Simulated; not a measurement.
# Cu_i (void) (+1) in a 54-atom cell of CaO (Fm-3m), part 2 of 2

Wanted: the geometry of Cu_i (void) at charge +1 in CaO (Fm-3m), and the states that it brings. We take a cell of 54 host atoms with 1 Cu put in.

Plane-wave PAW DFT, r2SCAN; relaxation and single points of a defect supercell at fixed charge in a uniform background.

So far: The starting structure; Relaxation, r2SCAN.

## Step 3: Single point

Level of this step: plane-wave PAW DFT, r2SCAN; single point of a charged defect supercell on the structure relaxed with r2SCAN; PAW set soft_1.

The relaxed structure is kept and the sampling changed to a 2×2×2 shifted mesh. This run also reports how far each state near the gap is spread.

The sampling is now a 2×2×2 shifted mesh.

File qp1.point/input.yaml:

```yaml
crystal:
  checkpoint: "../qp1.relax.run"
  host: checkpoint
total_charge: 1
basis:
  ecutwfc: 500
  xc_grid: 2
hamiltonian:
  xc: r2scan
  pseudopotentials: { kind: paw, paw: { folder: soft_1 } }
kpoints:
  mp_grid: { grid: [2, 2, 2], shift: [0.5, 0.5, 0.5] }
scf:
  occupations: { method: fermi_dirac, width: 0.01 }
  max_iter: 80
output:
  forces: true
  eigenvalues: true
  charged_corrections:
    epsilon: 3.85
    static_epsilon: 16.67
    defect_position: [0.083333, 0.75, 0.75]
  eigenstates: { localisation: true }
  populations: true
  band_densities: [{ bands: [v1, v1] }, { bands: [c1, c1] }]
  write_density: true
  write_potential: true
  volumetric_format: npy
checkpoint:
  read: "../qp1.relax.run"
  write: "../qp1.point.run"
  compress: false
  write_wavefunctions: false
  write_every: 100000
```

On the command line:

```sh
> dft run input.yaml --threads 4 --pin off --max-ram 15073MiB --backend cpu --events-out ev --progress --plain --runs-dir out
```

Numbers of over 12 decimals in the logs are rounded to 6 here.

Log:

```text
[...]
crystal.checkpoint: the structure is that of <dir>, a `relax` run, at its step 5: its result, under r2scan at a charge of 1 e; 55 atoms read, 0 with a starting moment; crystal.structure_sha256 for this input is
[...]
Crystal: 55 atoms, lattice volume = 744.345 Å³
Basis set: ecut = 500 eV, 18883 PW (Γ), exchange–correlation on 150×150×150 points (8 copies of the dense FFT grid, shifted against one another)
Bands: 280, of which v1, the nominal top of the filled ones, is band 225 counted from 1 (224 counted from 0)
Symmetry: 1 space group operations
[...]
k-points: 4 of 8 (time reversal used)
[...]
Stability of the state it starts from, as read at its close in the unpolarized treatment: not read negative (Ritz values of 1 − χ₀K, real part plus size of imaginary part, from 1.1 to 2.3, by its mixing steps under no symmetry)
[...]
SCF iter   7: F=-71277.125662 eV  HF=-71277.125662 eV  |F-HF|=7.36e-9  |Δ(HF+E_count)|=   4.25e-8  Δρ=1.69e-6  dr2=1.57e-8  dr2_τ=1.52e-9  ethr=2.22e-11  ⟨swp⟩=22.2  Hψ=9401  notcnv=0
SCF 1 converged in 7 iterations: F = -71277.125662 eV  dr2 = 1.57e-8
[...]
SCF converged after 7 iterations
Free energy (F): -71277.125662 eV
[...]
Internal energy: -71277.125662 eV  (E = F + TS)
E sigma→0 (E₀):  -71277.125662 eV
Fermi energy:    10.378793 eV
[...]
--- Forces (eV/Å), atoms counted from 1 ---
  atom   1  Ca    -0.00239290    -0.00022719     0.00201623
  atom   2  O      0.00082811    -0.00080532     0.00081255
  [... 2 atoms left out ...]
  atom   5  Ca    -0.01000353     0.00825530    -0.00894155
  [... 6 atoms left out ...]
  atom  12  O      0.00050999     0.00838141     0.00135452
  atom  13  Ca    -0.00698984    -0.00779435     0.00721170
  [... 2 atoms left out ...]
  atom  16  O     -0.00360633     0.00036016     0.00878869
  atom  17  Ca     0.01165939     0.01169300     0.01034170
  atom  18  O     -0.00096630     0.00272972     0.00007559
  [... 16 atoms left out ...]
  atom  35  Ca     0.00835572    -0.00760317    -0.00685425
  [... 13 atoms left out ...]
  atom  49  Ca    -0.00550675     0.00008677    -0.00283127
  [... 4 atoms left out ...]
  atom  54  O      0.00833224     0.00068733    -0.00193141
  atom  55  Cu    -0.00583294    -0.01040546    -0.00579738
  max |Σ_I F_I| component: 2.53e-2 eV/Å
--- Charged-cell corrections in eV (Makov–Payne, q = +1.000 e, ε = 3.850 of the electrons, 16.670 with the ions) ---
[...]
E_corr1          = +0.595995  (monopole, q²α_M/2εL)
  F Makov-Payne    = n/a  (the rows are of the electrons' constant alone; dft place-levels tells what screens the charge)
[...]
--- Band table (eV) ---
[...]
[... further k-points left out ...]
--- Löwdin populations: 55 sites ---
  site symbol       q [e]
     0     Ca      8.3329
     1      O      7.3629
  [... 2 atoms left out ...]
     4     Ca      8.3250
  [... 6 atoms left out ...]
    11      O      7.3115
    12     Ca      8.3250
  [... 2 atoms left out ...]
    15      O      7.3117
    16     Ca      8.3251
    17      O      7.3111
  [... 16 atoms left out ...]
    34     Ca      8.3250
  [... 13 atoms left out ...]
    48     Ca      8.3329
  [... 4 atoms left out ...]
    53      O      7.3117
    54     Cu     18.3001
  spilling = 0.018015 (of n_electrons = 450.000000)
--- Band densities, each state counted as filled ---
  window                                       electrons  max residual (eV)  cut levels
  bands: [v1, v1]                               2.000000            4.4e-10           1
  bands: [c1, c1]                               2.000000             9.7e-5           0
```

Run time: 78 s. Hardware: 4 threads of Intel Xeon Platinum 8259CL at 2.50GHz (Skylake/Cascade Lake), shared host; peak memory 5 GiB.

The column dr2 measures how far the density is from self-consistency, as an energy; F and HF (Harris–Foulkes) agree once it is small.

Under r2SCAN at a 2×2×2 shifted mesh the largest force component on this structure is 0.01 eV/Å.

States next to the filling edge at the first k-point, on the run's own zero (eigenstates.tsv). The participation number counts the atoms that a state is spread over, of 55; bands count from 0.

```
spin  band  energy (eV)  occupation  participation  largest share on  share
both   219        7.519        2.00           20.6               O46   0.10
both   220        8.172        2.00            2.2              Cu55   0.67
both   221        8.172        2.00            2.2              Cu55   0.67
both   222        8.579        2.00            2.5              Cu55   0.61
both   223        8.606        2.00            2.6              Cu55   0.60
both   224        8.606        2.00            2.6              Cu55   0.60
both   225       12.354        0.00           46.0              Ca17   0.04
both   226       12.416        0.00           45.2              Ca51   0.04
both   227       12.416        0.00           45.2               Ca9   0.04
both   228       12.837        0.00           45.1              Cu55   0.04
both   229       12.879        0.00           44.6              Ca35   0.03
```

Under r2SCAN at the first k-point of a 2×2×2 shifted mesh, the highest filled state is spread over 3 of 55 atoms, and the lowest empty one, 3.75 eV above it, is spread over 46 of 55 atoms.

Löwdin populations of the atoms near the centre, and their excess over far atoms of the same element, which can also hold differences between inequivalent host sites (the log counts sites from 0):

```
atom  distance from the centre (Å)  electrons  excess
Cu55                          0.01     18.300       -
 O54                          2.05      7.312  -0.052
 O12                          2.05      7.312  -0.053
 O16                          2.05      7.312  -0.052
 O18                          2.06      7.311  -0.053
Ca17                          2.36      8.325  -0.008
Ca13                          2.37      8.325  -0.008
 Ca5                          2.37      8.325  -0.008
```

Smooth density of the highest filled band in the ac plane at fractional y = 0.750, through the centre, with atoms of Cu within 0.45 Å of it.

Values in Å⁻³, 13 rows by 16 columns, each cell a mean:
```
0.0 0.0 0.0 0.0 0.0 0.0 0.0 0.0 0.0 0.0 0.0 0.0 0.0 0.0 0.0 0.0
0.1 0.0 0.0 0.0 0.0 0.0 0.0 0.0 0.0 0.0 0.0 0.0 0.0 0.0 0.0 0.0
0.5 1.0 0.0 0.0 0.0 0.0 0.0 0.0 0.0 0.0 0.0 0.0 0.0 0.0 0.0 0.0
0.1 1.7 0.6 0.0 0.0 0.0 0.0 0.0 0.0 0.0 0.0 0.0 0.0 0.0 0.0 0.0
0.0 0.0 0.1 0.0 0.0 0.0 0.0 0.0 0.0 0.0 0.0 0.0 0.0 0.0 0.0 0.0
0.0 0.0 0.0 0.0 0.0 0.0 0.0 0.0 0.0 0.0 0.0 0.0 0.0 0.0 0.0 0.0
0.0 0.0 0.0 0.0 0.0 0.0 0.0 0.0 0.0 0.0 0.0 0.0 0.0 0.0 0.0 0.0
0.0 0.0 0.0 0.0 0.0 0.0 0.0 0.0 0.0 0.0 0.0 0.0 0.0 0.0 0.0 0.0
0.0 0.0 0.0 0.0 0.0 0.0 0.0 0.0 0.0 0.0 0.0 0.0 0.0 0.0 0.0 0.0
0.0 0.0 0.0 0.0 0.0 0.0 0.0 0.0 0.0 0.0 0.0 0.0 0.0 0.0 0.0 0.0
0.0 0.0 0.0 0.0 0.0 0.0 0.0 0.0 0.0 0.0 0.0 0.0 0.0 0.0 0.0 0.0
0.0 0.0 0.0 0.0 0.0 0.0 0.0 0.0 0.0 0.0 0.0 0.0 0.0 0.0 0.0 0.0
0.0 0.0 0.0 0.0 0.0 0.0 0.0 0.0 0.0 0.0 0.0 0.0 0.0 0.0 0.0 0.0
```
Columns run along a (10.2 Å), rows up along c (10.2 Å). Atoms in or near the plane, at fractional coordinates: Cu at (0.08, 0.75).

Smooth density of the lowest empty band in the ac plane at fractional y = 0.750, through the centre, with atoms of Cu within 0.45 Å of it.

Values in units of 1e-2 Å⁻³, 13 rows by 16 columns, each cell a mean:
```
0.3 0.1 0.1 0.1 0.5 0.8 0.1 0.1 0.1 0.2 0.7 0.3 0.1 0.1 0.0 0.3
0.7 0.3 0.1 0.1 0.1 0.2 0.2 0.1 0.1 0.1 0.2 0.3 0.1 0.1 0.1 0.3
0.5 1.5 0.2 0.1 0.1 0.2 0.3 0.3 0.1 0.1 0.3 0.4 0.2 0.1 0.0 0.2
0.7 2.6 0.7 0.6 0.1 0.2 0.4 0.4 0.4 0.2 0.4 0.4 0.4 0.3 0.1 0.4
0.6 0.4 0.3 0.5 0.4 0.5 0.3 0.2 0.3 0.4 0.7 0.4 0.2 0.2 0.4 0.5
0.2 0.1 0.1 0.1 0.0 0.3 0.2 0.0 0.1 0.0 0.3 0.2 0.0 0.1 0.1 0.3
0.3 0.2 0.1 0.1 0.1 0.1 0.2 0.1 0.1 0.1 0.2 0.3 0.2 0.1 0.1 0.1
0.4 0.4 0.3 0.1 0.1 0.2 0.3 0.3 0.2 0.1 0.2 0.3 0.3 0.2 0.1 0.2
0.5 0.4 0.3 0.3 0.6 0.5 0.2 0.2 0.3 0.5 0.7 0.3 0.2 0.2 0.4 0.6
0.4 0.1 0.1 0.1 0.2 0.5 0.1 0.1 0.1 0.1 0.6 0.2 0.0 0.1 0.1 0.3
0.5 0.3 0.1 0.1 0.1 0.2 0.2 0.1 0.1 0.1 0.2 0.3 0.1 0.1 0.1 0.2
0.4 0.4 0.2 0.1 0.1 0.2 0.3 0.2 0.1 0.0 0.2 0.3 0.3 0.2 0.1 0.2
0.3 0.3 0.2 0.2 0.4 0.4 0.3 0.3 0.3 0.3 0.4 0.3 0.2 0.2 0.3 0.5
```
Columns run along a (10.2 Å), rows up along c (10.2 Å). Atoms in or near the plane, at fractional coordinates: Cu at (0.08, 0.75).

Electrostatic potential energy in the ac plane at fractional y = 0.750, through the centre, with atoms of Cu within 0.45 Å of it. With pseudopotentials it is smooth inside the atoms' cores, unlike the true potential.

Ten even steps from '_' (-17 eV) to '@' (12 eV), each cell a mean:
```
==##@@@@@@@@%%++____::**@@@@@@@@##--____==##@@@@@@@@##++--
**##%%@@@@@@@@%%++::--**%%@@@@@@@@##==::==##@@@@@@@@@@%%**
####%%@@%%##%%@@%%##**##%%@@%%##@@@@%%****%%@@@@##%%@@@@%%
==--++%%%%####@@@@@@%%%%@@@@%%##%%@@@@@@%%%%@@@@%%**%%@@%%
______..**%%@@@@@@@@@@@@@@@@@@@@@@@@@@@@@@@@@@@@@@@@@@@@##
..______..##@@@@@@@@@@@@@@@@@@@@%%%%@@@@@@@@@@@@@@@@@@@@%%
++________==%%%%##%%%%@@@@@@@@%%##****##%%@@@@@@%%%%%%%%%%
##**::____==####++++**%%@@@@@@%%**::..--##%%@@@@%%##++++**
++##%%####%%%%##++::--++%%@@@@@@##--____==##@@@@@@##++::::
==##%%@@@@@@@@%%##==--==##@@@@@@%%##--::==##@@@@@@@@##==--
**##@@@@%%##%%@@@@##****##%%%%##@@@@%%****%%@@@@##%%%%%%**
%%%%@@@@@@####@@@@@@%%%%%%@@%%####@@@@@@%%@@@@@@%%**%%@@%%
@@@@@@@@@@@@@@@@@@@@@@@@@@@@@@@@@@@@@@@@@@@@@@@@@@@@@@@@@@
@@@@@@@@@@@@@@%%@@@@@@@@@@@@@@@@%%%%@@@@@@@@@@@@@@@@%%%%@@
%%@@@@@@@@%%##****##%%@@@@@@@@%%##****##@@@@@@@@@@%%******
++##@@@@@@%%##==..--**%%@@@@@@%%**::..==##@@@@@@@@##++::::
..++%%@@@@@@%%++____::**@@@@@@@@##--____==##@@@@@@%%**::__
::++%%@@@@@@@@##++::--**%%@@@@@@@@**--::==##@@@@@@@@%%**--
**##%%@@%%##%%@@%%##**##%%@@%%##@@@@%%****##@@@@##%%@@%%##
%%%%@@@@@@####@@@@@@%%%%@@@@%%##%%@@@@@@%%%%@@@@%%**%%@@@@
@@@@@@@@@@@@@@@@@@@@@@@@@@@@@@@@@@@@@@@@@@@@@@@@@@%%@@@@@@
@@@@@@@@@@@@@@%%@@@@@@@@@@@@@@@@@@%%@@@@@@@@@@@@@@%%##%%%%
##%%@@@@@@%%##****##%%@@@@@@@@%%##****##%%@@@@@@%%##++==**
++%%@@@@@@%%##==..--**%%@@@@@@%%**::..==##%%@@@@@@##++::::
```
Columns run along a (10.2 Å; values clipped at the 3rd and 97th percentile), rows up along c (10.2 Å). Atoms in or near the plane, at fractional coordinates: Cu at (0.08, 0.75).

From the caveats of place-levels on the r2SCAN run of this state at a 2×2×2 shifted mesh, each cut to its opening words:

- charge +1: how wide its charge is, is not read beside other atoms or cores, and a band state would take no correction
- charge +1: its alignment with the host at atomic sites is doubtful: the mean over the far sites moves by -0.0734 eV from their farther parts to their nearer, more than [...]
- charge +1: its displacements don't fall off away from the defect: farther atoms stand 0.01 Å off the host's places

## Step 4: What came out

| Property | Result |
| --- | --- |
| charge | +1 |
| total moment | none, the run has no spin polarisation |
| energy gained in the first finished relaxation of this state as set up | 3.84 eV, from the start as set up |
| largest displacement from the places given at the start | 0.29 Å |
| neighbours of Cu55 | O 2.05, O 2.05, O 2.05, O 2.05, Ca 2.36, Ca 2.36, Ca 2.36, Ca 2.37 Å |
| highest filled state at the first k-point | spread over 3 of 55 atoms |
| lowest empty state at the first k-point | 3.75 eV above it, spread over 46 of 55 atoms |

In words: At charge +1 the cell relaxes by 3.84 eV from its start (a figure that depends in part on that start) in its first finished relaxation; after the last one (r2SCAN) atoms stand up to 0.29 Å from the places given at the start; at the first k-point the highest filled state is spread over 3 of 55 atoms and the lowest empty one lies 3.75 eV above it. place-levels (r2SCAN) holds charge +1 at 0 μB, and puts (+2/+1) at 0.22 eV and (+1/0) at 4.25 eV (with band filling) above the valence top, with a gap of 4.20 eV. The energy fell by 3.841 eV from the randomly displaced start; against the sites as typed, Ca35 ends farthest off, by 0.29 Å, once the mean shift is taken out. Against a neutral run at the same places, place-levels reads the difference in charge as wide (3.45 Å where it is widest against the cell, wide from 1.44 Å); the carrier so read can be that of either run. Keep in mind: r2SCAN makes the gap too small and tends to spread out bound carriers.

[Logs are printed without paths, hosts, clocks, repeated set-up lines and the standing remarks that a program may print on its own settings, such as how far it seeks lower states.]

[Hosts, paths, dates, database ids (printed as entryN), source tags and the programs' standing remarks are cut or masked in the printed files.]

[A defect's name tells the site on which it was built; relaxed atoms can leave that site.]

[For some hosts the program warned that the k-mesh of the response run may be too coarse for force constants and the static dielectric constant; such warnings are not shown here.]
